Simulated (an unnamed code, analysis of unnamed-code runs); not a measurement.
**C (Fd-3m): PbV (split vacancy), q = −1**

Aim: the structure, spin and electronic states of PbV (split vacancy) in C (Fd-3m) with charge −1. The model is a cell of 64 host atoms with 2 C taken out and 1 Pb put in.

Main program and level: unnamed code; plane-wave PAW DFT, HSE06; relaxation and single points of a defect supercell at fixed charge in a uniform background.

In doubt: the hybrid run may have settled on a false gap or state, so the values of those runs are not to be relied on; a hybrid run on one k-point, which bears on gaps, levels and energies.

### Step 1. The structure

The cell holds 63 atoms: 62 C and 1 Pb. Cell: a = 7.108 Å, b = 7.108 Å, c = 7.108 Å, α = 90.0°, β = 90.0°, γ = 90.0°. It derives from C (space group Fd-3m). Nearest the centre at fractional (0.438, 0.438, 0.562): Pb63 at 0.00 Å, C22 at 1.94 Å, C37 at 1.94 Å, C59 at 1.94 Å, C41 at 1.94 Å, C12 at 1.94 Å, C26 at 1.94 Å, C27 at 2.63 Å. The cell carries charge −1.

Coordinates:

```xyz
63
Lattice="7.1076 0.0000 0.0000 0.0000 7.1076 0.0000 0.0000 0.0000 7.1076" Properties=species:S:1:pos:R:3 pbc="T T T"
C     0.0000    0.0000    0.0000
C     0.0000    1.7769    1.7769
C     1.7769    0.0000    1.7769
C     1.7769    1.7769    0.0000
C     0.8885    0.8885    0.8885
C     0.8885    2.6654    2.6654
C     2.6654    0.8885    2.6654
C     2.6654    2.6654    0.8885
C     0.0000    0.0000    3.5538
C     0.0000    1.7769    5.3307
C     1.7769    0.0000    5.3307
C     1.7769    1.7769    3.5538
C     0.8885    0.8885    4.4423
C     0.8885    2.6654    6.2192
C     2.6654    0.8885    6.2192
C     0.0000    3.5538    0.0000
C     0.0000    5.3307    1.7769
C     1.7769    3.5538    1.7769
C     1.7769    5.3307    0.0000
C     0.8885    4.4423    0.8885
C     0.8885    6.2192    2.6654
C     2.6654    4.4423    2.6654
C     2.6654    6.2192    0.8885
C     0.0000    3.5538    3.5538
C     0.0000    5.3307    5.3307
C     1.7769    3.5538    5.3307
C     1.7769    5.3307    3.5538
C     0.8885    4.4423    4.4423
C     0.8885    6.2192    6.2192
C     2.6654    4.4423    6.2192
C     2.6654    6.2192    4.4423
C     3.5538    0.0000    0.0000
C     3.5538    1.7769    1.7769
C     5.3307    0.0000    1.7769
C     5.3307    1.7769    0.0000
C     4.4423    0.8885    0.8885
C     4.4423    2.6654    2.6654
C     6.2192    0.8885    2.6654
C     6.2192    2.6654    0.8885
C     3.5538    0.0000    3.5538
C     3.5538    1.7769    5.3307
C     5.3307    0.0000    5.3307
C     5.3307    1.7769    3.5538
C     4.4423    0.8885    4.4423
C     4.4423    2.6654    6.2192
C     6.2192    0.8885    6.2192
C     6.2192    2.6654    4.4423
C     3.5538    3.5538    0.0000
C     3.5538    5.3307    1.7769
C     5.3307    3.5538    1.7769
C     5.3307    5.3307    0.0000
C     4.4423    4.4423    0.8885
C     4.4423    6.2192    2.6654
C     6.2192    4.4423    2.6654
C     6.2192    6.2192    0.8885
C     3.5538    5.3307    5.3307
C     5.3307    3.5538    5.3307
C     5.3307    5.3307    3.5538
C     4.4423    4.4423    4.4423
C     4.4423    6.2192    6.2192
C     6.2192    4.4423    6.2192
C     6.2192    6.2192    4.4423
Pb    3.1096    3.1096    3.9980
```

Screening for the image-charge correction: ε∞ = 5.87, ε0 = 5.87, from a response run on this crystal (DFPT, PBEsol) at that run's own cell.

The cell's shortest repeat is 7.1 Å.

The total moment is held at 1 μB.

### Step 2. Relaxing the atoms, HSE06

Random displacements of about 0.05 Å break the site symmetry at the start, so that the relaxation can reach a distorted minimum if there is one. Forces are taken at the zone centre alone. The cell holds 1 electron more than the neutral one, with a uniform background that keeps it neutral on the whole. The electron count is odd, so at least one spin is unpaired; this run locks the moment at 1 μB.

qm1_M1.relax_smeared/input.yaml reads:

```yaml
crystal:
  lattice:
    - [3.553803, 0.0, 0.0]
    - [0.0, 3.553803, 0.0]
    - [0.0, 0.0, 3.553803]
  atoms:
    - { symbol: C, position: [0.0, 0.0, 0.0] }
    - { symbol: C, position: [0.0, 0.5, 0.5] }
    - { symbol: C, position: [0.5, 0.0, 0.5] }
    - { symbol: C, position: [0.5, 0.5, 0.0] }
    - { symbol: C, position: [0.25, 0.25, 0.25] }
    - { symbol: C, position: [0.25, 0.75, 0.75] }
    - { symbol: C, position: [0.75, 0.25, 0.75] }
    - { symbol: C, position: [0.75, 0.75, 0.25] }
  supercell: [2, 2, 2]
  defects:
    - { vacancy: 56 }
    - { vacancy: 15 }
    - { interstitial: { symbol: Pb, position: [0.4375, 0.4375, 0.5625] } }
total_charge: -1
basis:
  ecutwfc: 420
  xc_grid: 2
hamiltonian:
  xc: hse06
kpoints:
  mp_grid: { grid: [1, 1, 1] }
magnetization:
  spin_polarized: true
  initial_magnetization: 1
  spin_locking: { lock_magnetization: hard }
scf:
  occupations: { method: fermi_dirac, width: 0.01 }
  max_iter: 80
output:
  forces: true
  charged_corrections:
    epsilon: 5.87
    static_epsilon: 5.87
    defect_position: [0.4375, 0.4375, 0.5625]
relax:
  f_tol: 0.01
  max_steps: 80
  random_displacement: { amplitude: 0.05, seed: 7695 }
checkpoint:
  write: "../qm1_M1.relax_smeared.run"
  compress: false
  write_wavefunctions: true
  write_every: 100000
```

Command:

```console
$ dft run input.yaml --threads 4 --pin off --max-ram 11304MiB --backend cpu --events-out ev --progress --plain --runs-dir out
```

Numbers of over 12 decimals in the logs are rounded to 6 here.

The log of the run:

```text
[... repeated set-up lines and file paths are left out, and long positions are rounded to six places ...]
exact exchange: scf.exx.singularity resolves to wigner_seitz, which cuts the screened interaction at the faces of the exchange supercell's Wigner-Seitz cell, so that each pair interacts once, at the shortest of its separations (the periodic images that this [...]
Engine: dft, aarch64-unknown-linux-gnu
Pseudopotentials: kind: paw
Pseudopotential: C, paw, valence charge 4, recommended cutoff 420 eV (normal), C.paw
Pseudopotential: Pb, paw, valence charge 14, recommended cutoff 420 eV (normal), Pb.paw
Functional definition: HSE06
  parameter a = 0.25
  parameter omega = 0.11/bohr
  exchange = pbe_x - a*pbe_x_sr(omega) + a*exact_x_sr(omega)
  correlation = pbe_c
Crystal: 63 atoms, lattice volume = 359.062 Å³
Basis set: ecut = 420 eV, 7075 PW (Γ), exchange–correlation on 96×96×96 points (8 copies of the dense FFT grid, shifted against one another)
Bands: 195, of which v1, the nominal top of the filled ones, is band 132 counted from 1 (131 counted from 0)
Symmetry: 1 space group operations
k-points: 1
Non-local potential: C, projectors of the file, l = 0: 2, l = 1: 2, l = 2: 1
Non-local potential: Pb, projectors of the file, l = 0: 2, l = 1: 2, l = 2: 2, l = 3: 2
PAW form: soft (Blöchl's): semilocal exchange-correlation on the pseudo side does not see the compensation charge
PAW frozen core: C, regenerated for the run's functional, and the local potential with it (the file was generated under x = pbe(κ = 0.804, μ = 0.219515), c = pbe(β = 0.066725))
PAW frozen core: Pb, regenerated for the run's functional, and the local potential with it (the file was generated under x = pbe(κ = 0.804, μ = 0.219515), c = pbe(β = 0.066725))
PAW one-centre angular grid: C, 110 points (default); XC on 64 Gauss nodes
PAW one-centre angular grid: Pb, 590 points (default); XC on 64 Gauss nodes
Initial density: superposition of atomic densities (chi_scale 0.1, normalization cell)
Starting moments: Σ|m| = 1 μB on 63 of 63 sites
Initial wavefunctions: pseudopotential atomic-orbital guess
Functional: x = pbe(κ = 0.804, μ = 0.219515), c = pbe(β = 0.066725), warm-up for x = pbe(κ = 0.804, μ = 0.219515) + 0.25 (exact − pbe) at short range (hse, ω = 0.207870 Å⁻¹), c = pbe(β = 0.066725); [...]
iter 1 solved again at ethr=2.30e-2 eV; its pass at ethr=1.00e-1 eV (dr2=6.06e1 eV) is discarded
SCF iter   1: F=—  HF=-27431.364035 eV  |F-HF|=—  |Δ(HF+E_count)|=         —  Δρ=7.65e-2 (↑7.65e-2 ↓7.45e-2)  dr2=6.05e1  dr2_m=1.44e-1  M=1.000 μB ∫|m|=1.007 μB  β_m=0.30  ethr=2.30e-2  ⟨swp⟩=3.0  Hψ=2210  notcnv=0
preconditioner: auto → none  [insulator: Δε(μ)=0.152 eV  Ē_g=17.393 eV  σ=0.010 eV  W_gap=1.00  n_scr=92 (ndim 8)  ℏωp=31.8 eV  f_vac=0.000  D(μ)=0.10/eV (n_scr^D=0)]
SCF iter   2: F=—  HF=-27417.453415 eV  |F-HF|=—  |Δ(HF+E_count)|=    1.39e1  Δρ=4.76e-2 (↑4.76e-2 ↓4.74e-2)  dr2=2.23e1  dr2_m=1.10e-1  M=1.000 μB ∫|m|=1.015 μB  β_m=0.50  ethr=2.30e-2  ⟨swp⟩=3.0  Hψ=782  notcnv=0
SCF iter   3: F=—  HF=-27415.120873 eV  |F-HF|=—  |Δ(HF+E_count)|=    2.33e0  Δρ=2.82e-2 (↑1.72e-2 ↓2.82e-2)  dr2=1.34e1  dr2_m=1.71e-1  M=1.000 μB ∫|m|=1.086 μB  β_m=0.40  ethr=8.49e-3  ⟨swp⟩=7.0  Hψ=1193  notcnv=0
iter 4 solved again at ethr=4.12e-4 eV; its pass at ethr=5.08e-3 eV (dr2=1.08e0 eV) is discarded
SCF iter   4: F=—  HF=-27411.975916 eV  |F-HF|=—  |Δ(HF+E_count)|=    3.14e0  Δρ=1.40e-2 (↑5.15e-3 ↓1.40e-2)  dr2=1.08e0  dr2_m=1.11e-1  M=1.000 μB ∫|m|=1.092 μB  β_m=0.51  ethr=4.12e-4  ⟨swp⟩=3.0  Hψ=1852  notcnv=0
SCF iter   5: F=—  HF=-27411.943234 eV  |F-HF|=—  |Δ(HF+E_count)|=   3.27e-2  Δρ=9.24e-3 (↑4.27e-3 ↓9.24e-3)  dr2=9.67e-1  dr2_m=3.37e-2  M=1.000 μB ∫|m|=1.092 μB  β_m=0.40  ethr=4.11e-4  ⟨swp⟩=6.5  Hψ=1152  notcnv=0  defer=1
SCF iter   6: F=—  HF=-27411.838002 eV  |F-HF|=—  |Δ(HF+E_count)|=   1.05e-1  Δρ=6.47e-3 (↑1.91e-3 ↓6.47e-3)  dr2=1.58e-1  dr2_m=4.24e-2  M=1.000 μB ∫|m|=1.101 μB  β_m=0.43  ethr=3.68e-4  ⟨swp⟩=6.0  Hψ=989  notcnv=0  defer=2
SCF iter   7: F=—  HF=-27411.856797 eV  |F-HF|=—  |Δ(HF+E_count)|=   1.88e-2  Δρ=6.56e-3 (↑1.25e-3 ↓6.56e-3)  dr2=2.22e-1  dr2_m=3.49e-2  M=1.000 μB ∫|m|=1.109 μB  β_m=0.35  ethr=5.99e-5  ⟨swp⟩=6.0  Hψ=1051  notcnv=0
SCF iter   8: F=—  HF=-27411.849285 eV  |F-HF|=—  |Δ(HF+E_count)|=   7.51e-3  Δρ=4.55e-3 (↑1.03e-3 ↓4.55e-3)  dr2=1.22e-1  dr2_m=1.66e-2  M=1.000 μB ∫|m|=1.101 μB  β_m=0.26  ethr=5.99e-5  ⟨swp⟩=4.5  Hψ=901  notcnv=0
SCF iter   9: F=—  HF=-27411.845387 eV  |F-HF|=—  |Δ(HF+E_count)|=   3.90e-3  Δρ=2.87e-3 (↑6.47e-4 ↓2.87e-3)  dr2=2.98e-2  dr2_m=8.66e-3  M=1.000 μB ∫|m|=1.104 μB  β_m=0.35  ethr=4.65e-5  ⟨swp⟩=2.5  Hψ=781  notcnv=0
SCF iter  10: F=—  HF=-27411.847103 eV  |F-HF|=—  |Δ(HF+E_count)|=   1.72e-3  Δρ=5.96e-4 (↑4.60e-4 ↓5.96e-4)  dr2=1.77e-3  dr2_m=6.54e-4  M=1.000 μB ∫|m|=1.106 μB  β_m=0.36  ethr=1.13e-5  ⟨swp⟩=6.5  Hψ=994  notcnv=0  defer=1
SCF iter  11: F=—  HF=-27411.847813 eV  |F-HF|=—  |Δ(HF+E_count)|=   7.10e-4  Δρ=1.19e-3 (↑2.22e-4 ↓1.19e-3)  dr2=4.68e-3  dr2_m=1.60e-3  M=1.000 μB ∫|m|=1.114 μB  β_m=0.36  ethr=6.74e-7  ⟨swp⟩=4.0  Hψ=698  notcnv=0
SCF iter  12: F=—  HF=-27411.848083 eV  |F-HF|=—  |Δ(HF+E_count)|=   2.70e-4  Δρ=6.72e-4 (↑1.06e-4 ↓6.72e-4)  dr2=1.65e-3  dr2_m=4.69e-4  M=1.000 μB ∫|m|=1.117 μB  β_m=0.51  ethr=6.74e-7  ⟨swp⟩=3.5  Hψ=749  notcnv=0
SCF iter  13: F=—  HF=-27411.848118 eV  |F-HF|=—  |Δ(HF+E_count)|=   3.53e-5  Δρ=1.71e-4 (↑4.40e-5 ↓1.71e-4)  dr2=1.57e-4  dr2_m=2.79e-5  M=1.000 μB ∫|m|=1.118 μB  β_m=0.47  ethr=6.29e-7  ⟨swp⟩=4.0  Hψ=732  notcnv=0
SCF iter  14: F=—  HF=-27411.848117 eV  |F-HF|=—  |Δ(HF+E_count)|=   1.11e-6  Δρ=4.50e-5 (↑2.37e-5 ↓4.50e-5)  dr2=1.85e-5  dr2_m=2.08e-6  M=1.000 μB ∫|m|=1.118 μB  β_m=0.40  ethr=5.98e-8  ⟨swp⟩=4.0  Hψ=740  notcnv=0
SCF iter  15: F=—  HF=-27411.848115 eV  |F-HF|=—  |Δ(HF+E_count)|=   2.29e-6  Δρ=2.95e-5 (↑1.69e-5 ↓2.95e-5)  dr2=2.52e-6  dr2_m=1.23e-6  M=1.000 μB ∫|m|=1.118 μB  β_m=0.51  ethr=7.02e-9  ⟨swp⟩=4.0  Hψ=712  notcnv=0
SCF iter  16: F=—  HF=-27411.848116 eV  |F-HF|=—  |Δ(HF+E_count)|=   9.75e-7  Δρ=3.96e-5 (↑7.70e-6 ↓3.96e-5)  dr2=6.69e-6  dr2_m=1.49e-6  M=1.000 μB ∫|m|=1.118 μB  β_m=0.50  ethr=9.59e-10  ⟨swp⟩=3.5  Hψ=702  notcnv=0
SCF iter  17: F=—  HF=-27411.848116 eV  |F-HF|=—  |Δ(HF+E_count)|=   2.90e-8  Δρ=1.64e-5 (↑3.54e-6 ↓1.64e-5)  dr2=1.09e-6  dr2_m=2.86e-7  M=1.000 μB ∫|m|=1.118 μB  β_m=0.52  ethr=9.59e-10  ⟨swp⟩=3.5  Hψ=662  notcnv=0
SCF iter  18: F=—  HF=-27411.848116 eV  |F-HF|=—  |Δ(HF+E_count)|=   2.45e-8  Δρ=7.78e-6 (↑2.60e-6 ↓7.78e-6)  dr2=2.95e-7  dr2_m=6.98e-8  M=1.000 μB ∫|m|=1.118 μB  β_m=0.46  ethr=4.16e-10  ⟨swp⟩=3.5  Hψ=671  notcnv=0
[...]
SCF 41 converged in 6 iterations: F = -27429.617229 eV  dr2 = 3.72e-9
  Residual-converged pass: ⟨swp⟩=2.0  Hψ=577  notcnv=0  max |occ|·‖R‖ = 8.0e-7 eV (tolerance 1.0e-6 eV)  dr2=3.73e-9  dr2_m=3.60e-10  dr2_onsite=4.71e-11  max |Δocc| = 4.5e-25
hybrid outer 2: dexx = +1.477e-7 eV, tail = 1.12e-8 eV, Δε = 2.60e-5 eV (about 8.31e-6 eV left of the loop's levels), ΔF = 5.39e-3 eV/Å (tail 6.15e-3)
SCF iter   1: F=—  HF=-27429.617229 eV  |F-HF|=—  |Δ(HF+E_count)|=         —  Δρ=8.46e-7 (↑3.73e-7 ↓8.46e-7)  dr2=6.87e-9  dr2_m=8.17e-10  M=1.000 μB ∫|m|=1.351 μB  β_m=0.30  ethr=1.61e-11  ⟨swp⟩=9.5  Hψ=1075  notcnv=0
SCF iter   2: F=—  HF=-27429.617229 eV  |F-HF|=—  |Δ(HF+E_count)|=   1.06e-9  Δρ=6.40e-7 (↑3.47e-7 ↓6.40e-7)  dr2=5.95e-10  dr2_m=6.89e-10  M=1.000 μB ∫|m|=1.351 μB  β_m=0.34  ethr=2.42e-12  ⟨swp⟩=3.5  Hψ=722  notcnv=0
SCF iter   3: F=—  HF=-27429.617229 eV  |F-HF|=—  |Δ(HF+E_count)|=  4.87e-10  Δρ=4.69e-7 (↑3.39e-7 ↓4.69e-7)  dr2=2.03e-10  dr2_m=4.65e-10  M=1.000 μB ∫|m|=1.351 μB  β_m=0.66  ethr=1.94e-12 (applied; sched 1.00e-12)  ⟨swp⟩=3.0  Hψ=661  notcnv=0
SCF iter   4: F=—  HF=-27429.617229 eV  |F-HF|=—  |Δ(HF+E_count)|=  6.40e-10  Δρ=4.25e-7 (↑9.69e-8 ↓4.25e-7)  dr2=1.43e-9  dr2_m=1.80e-10  M=1.000 μB ∫|m|=1.351 μB  β_m=0.60  ethr=1.91e-12 (applied; sched 1.00e-12)  ⟨swp⟩=3.0  Hψ=658  notcnv=0  recentre
SCF iter   5: F=—  HF=-27429.617229 eV  |F-HF|=—  |Δ(HF+E_count)|=  5.09e-10  Δρ=2.49e-7 (↑1.11e-7 ↓2.49e-7)  dr2=9.28e-10  dr2_m=5.70e-11  M=1.000 μB ∫|m|=1.351 μB  β_m=0.59  ethr=2.03e-12 (applied; sched 1.00e-12)  ⟨swp⟩=3.5  Hψ=679  notcnv=0
SCF iter   6: F=—  HF=-27429.617229 eV  |F-HF|=—  |Δ(HF+E_count)|=  1.31e-10  Δρ=1.04e-7 (↑6.10e-8 ↓1.04e-7)  dr2=1.32e-10  dr2_m=1.45e-11  M=1.000 μB ∫|m|=1.351 μB  β_m=0.58  ethr=2.01e-12 (applied; sched 1.00e-12)  ⟨swp⟩=3.5  Hψ=676  notcnv=0
SCF iter   7: F=-27429.617229 eV  HF=-27429.617229 eV  |F-HF|=1.46e-11  |Δ(HF+E_count)|=  7.64e-11  Δρ=5.40e-8 (↑4.71e-8 ↓5.40e-8)  dr2=1.88e-11  dr2_m=6.54e-12  M=1.000 μB ∫|m|=1.351 μB  ethr=1.90e-12 (applied; sched 1.00e-12)  ⟨swp⟩=2.5  Hψ=655  notcnv=0
SCF 42 converged in 7 iterations: F = -27429.617229 eV  dr2 = 1.88e-11
  Residual-converged pass: ⟨swp⟩=4.0  Hψ=783  notcnv=0  max |occ|·‖R‖ = 1.1e-7 eV (tolerance 1.6e-7 eV)  dr2=1.90e-11  dr2_m=6.86e-12  dr2_onsite=5.66e-13  max |Δocc| = 6.2e-26
hybrid outer 3: dexx = +1.332e-8 eV, tail = 5.12e-10 eV, Δε = 3.23e-6 eV (about 6.21e-7 eV left of the loop's levels), ΔF = 3.37e-4 eV/Å (tail 4.37e-4)
the filled states extend beyond the cell (their overlap across the Brillouin zone is 0.302, against 0 in a metal and nearly 1 for localised states). With one k-point a hybrid's gap, moments and forces can then be wrong. [...]
this state was not tested for a lower state beside it, because the functional holds exact exchange (a hybrid, or Hartree-Fock), whose exchange loop this test does not read (fock_operator); [...]
relax step  14: F+E_penalty+E_count = -27429.61722903 eV  Δ(F+E_penalty+E_count) = -5.345e-6 eV  max|allowed force component| = 4.837e-3 eV/Å  Δτ_max = 0.0004 Å  (22 SCF iters, accepted)
hybrid SCF converged: 3 outer / 22 inner (+0 warm-up), last move |dexx| = 1.33e-8 eV, tail = 5.12e-10 eV
Magnetization: 1.0000 μB (132.0000 up, 131.0000 down)
Absolute magnetization: 1.3558 μB (∫|ρ↑−ρ↓|, with the PAW one-centre terms)
Spin contamination: 0.0139 ħ² per cell (⟨S²⟩ above its minimum at these occupations)
Per-site moments (μB) at R_I (Å): [(0.000975859, 0.630885), (0.000817025, 0.618214), (0.000818587, 0.618188), [... 60 left out ...]
Free energy (F): -27429.617229 eV
Harris-Foulkes:  -27429.617229 eV  (|F-HF|=1.46e-11)
Internal energy: -27429.617229 eV  (E = F + TS)
E sigma→0 (E₀):  -27429.617229 eV
Fermi energy:    16.516627 (↑ 17.438433, ↓ 16.516627) eV
--- Per-component energies (eV) ---
  E_band       = 892.493136
  E_kinetic    = 6129.311109
  E_local      = -4458.420078  (includes V_loc(G=0)·N_el)
  E_nonlocal   = 1991.157671
  E_hartree    = 1159.132007
  E_xc         = -2646.232703
  E_vxc        = -3143.560202  (∫ρ·V_xc dr)
  E_exx        = -607.794907  (= α·E_x^exact, valence–valence)
  E_paw        = -16601.074173  (= ΣΔE_a)
  E_vpaw       = -728.670111  (= ΣTr[D̂ρ^β])
  E_aug_tail   = 0.000548  (compensation charges beyond the density's cutoff)
  E_ewald      = -12394.960083
  E_core_change = -0.736620  (= ΣΔE_core)
  E_smearing   = -0.000000  (= −TS)
  E_closure    = 0.000000  (closes the sum)
  E_deformation_potential = -22.478513  (in the stress; not in F)
  Σ components = -27429.617229   (vs F -27429.617229, Δ=0.00e0)
--- Forces (eV/Å), atoms counted from 1 ---
  atom   1  C     -0.00048004     0.00241598    -0.00094886
  atom   2  C     -0.00398194     0.00215439    -0.00281769
  [... 9 atoms left out ...]
  atom  12  C      0.00263136     0.00066919     0.00109238
  [... 9 atoms left out ...]
  atom  22  C     -0.00216226     0.00062928    -0.00104963
  [... 3 atoms left out ...]
  atom  26  C      0.00055487    -0.00153448    -0.00189236
  [... 10 atoms left out ...]
  atom  37  C      0.00034057     0.00075779     0.00047766
  [... 3 atoms left out ...]
  atom  41  C      0.00172096    -0.00104952    -0.00171754
  [... 1 atom left out ...]
  atom  43  C      0.00109538     0.00077657    -0.00120018
  [... 12 atoms left out ...]
  atom  56  C     -0.00023729    -0.00301774    -0.00246141
  atom  57  C      0.00081337    -0.00119561    -0.00154494
  [... 1 atom left out ...]
  atom  59  C     -0.00128347    -0.00023417    -0.00161680
  [... 3 atoms left out ...]
  atom  63  Pb     0.00026131    -0.00026061    -0.00017932
  max |Σ_I F_I| component: 7.22e-5 eV/Å
--- Charged-cell corrections in eV (Makov–Payne, q = -1.000 e, ε = 5.870) ---
  F (periodic)     = -27429.617229  (uncorrected; the corrections below are reported, never added to it)
  E_corr1          = +0.489627  (monopole, q²α_M/2εL)
  F Makov-Payne    = -27429.127602  (F + E_corr1; no measured alignment; for a localised charge, not one spread in a band: unchecked)
  no potential alignment in this run, which stands beside a crystal: run the host's input off dft write-host-input, and read the two finished runs by dft place-levels (neither reads a slab, a wire or a sheet, whose cell leaves a vacuum)
--- Band table (eV) ---
  k-point 0 ↑: bands = ["-10.3280", "-8.0316", "-7.9747", "-7.9746", [... 169 left out ...] "25.0606", "25.0792", "25.0837", "25.0990"]
  k-point 0 ↓: bands = ["-10.3054", "-7.9828", "-7.9602", "-7.9541", [... 169 left out ...] "25.0774", "25.1041", "25.1126", "25.1192"]
  guard bands above this table: 18 of the run's 195 bands. The solve was not asked for them (output.publish_guard_bands: true or output.eigenvalues: true publishes all)
--- Relaxed structure (14 steps of the walk, 14 accepted, 0 SCFs on fresh bases) ---
  F+E_penalty+E_count = -27429.61722903 eV   max|allowed force component| = 4.837e-3 eV/Å
  atoms:
    - { symbol: C, position: [-6.596520468348081e-5, 0.000802, -0.001143] }
    - { symbol: C, position: [-0.003416, 0.249812, 0.245388] }
    [... 9 atoms left out ...]
    - { symbol: C, position: [0.234560, 0.235437, 0.478794] }
    [... 9 atoms left out ...]
    - { symbol: C, position: [0.353218, 0.639402, 0.358752] }
    [... 3 atoms left out ...]
    - { symbol: C, position: [0.234847, 0.521051, 0.765747] }
    [... 10 atoms left out ...]
    - { symbol: C, position: [0.638533, 0.354076, 0.358742] }
    [... 3 atoms left out ...]
    - { symbol: C, position: [0.520158, 0.235730, 0.765739] }
    [... 1 atom left out ...]
    - { symbol: C, position: [0.754526, 0.243908, 0.497502] }
    [... 12 atoms left out ...]
    - { symbol: C, position: [0.502771, 0.756388, 0.756848] }
    - { symbol: C, position: [0.755501, 0.503655, 0.756848] }
    [... 1 atom left out ...]
    - { symbol: C, position: [0.638821, 0.639694, 0.645700] }
    [... 3 atoms left out ...]
    - { symbol: Pb, position: [0.436692, 0.437567, 0.562241] }
```

It took 14 min on 4 threads of Arm Neoverse V1, shared host; peak memory 1.2 GiB.

The steps of the relaxation:

```tsv
step	energy less that of the first step (eV)	largest force component (eV/Å)
1	0.0000	7.6666
2	-8.3008	2.0100
3	-9.2948	0.3841
4	-9.3161	0.2227
5	-9.3248	0.0347
6	-9.3250	0.0184
7	-9.3250	0.0091
8	-9.3250	0.0083
9	-9.3251	0.0147
10	-9.3251	0.0154
11	-9.3251	0.0086
12	-9.3251	0.0086
13	-9.3251	0.0060
14	-9.3251	0.0048
```

The atoms that moved most (Å, from the sites as typed, ahead of the random displacement, the mean shift of all atoms taken out):

```tsv
atom	dx	dy	dz	length
C37	0.102	-0.149	-0.114	0.214
C26	-0.102	0.149	0.114	0.213
C22	-0.149	0.102	-0.114	0.213
C41	0.149	-0.102	0.114	0.213
C59	0.104	0.104	0.149	0.209
C12	-0.104	-0.104	-0.149	0.209
C56	0.025	0.045	0.050	0.072
C7	-0.025	-0.045	-0.050	0.072
```

The largest force component ends at 0.0048 eV/Å, within the tolerance of 0.01 eV/Å. The energy fell by 9.33 eV, counted from the randomly displaced start.

Neighbours of the ideal centre at the end:

```tsv
atom	distance (Å)
Pb63	0.006
C59	2.112
C41	2.119
C37	2.119
C12	2.121
C26	2.125
C22	2.125
C43	2.680
C44	2.681
C45	2.687
C27	2.689
C28	2.690
C57	2.690
C30	2.692
C33	2.692
C56	2.695
```

Neighbours of the added atoms: Pb63: C59 2.12, C12 2.12, C22 2.12 Å.

(Continued in part 2 of 2.)

[Logs are printed without paths, hosts, clocks, repeated set-up lines and the standing remarks that a program may print on its own settings, such as how far it seeks lower states.]

[Hosts, paths, dates, database ids (printed as entryN), source tags and the programs' standing remarks are cut or masked in the printed files.]

[A defect's name tells the site on which it was built; relaxed atoms can leave that site.]

[For some hosts the program warned that the k-mesh of the response run may be too coarse for force constants and the static dielectric constant; such warnings are not shown here.]
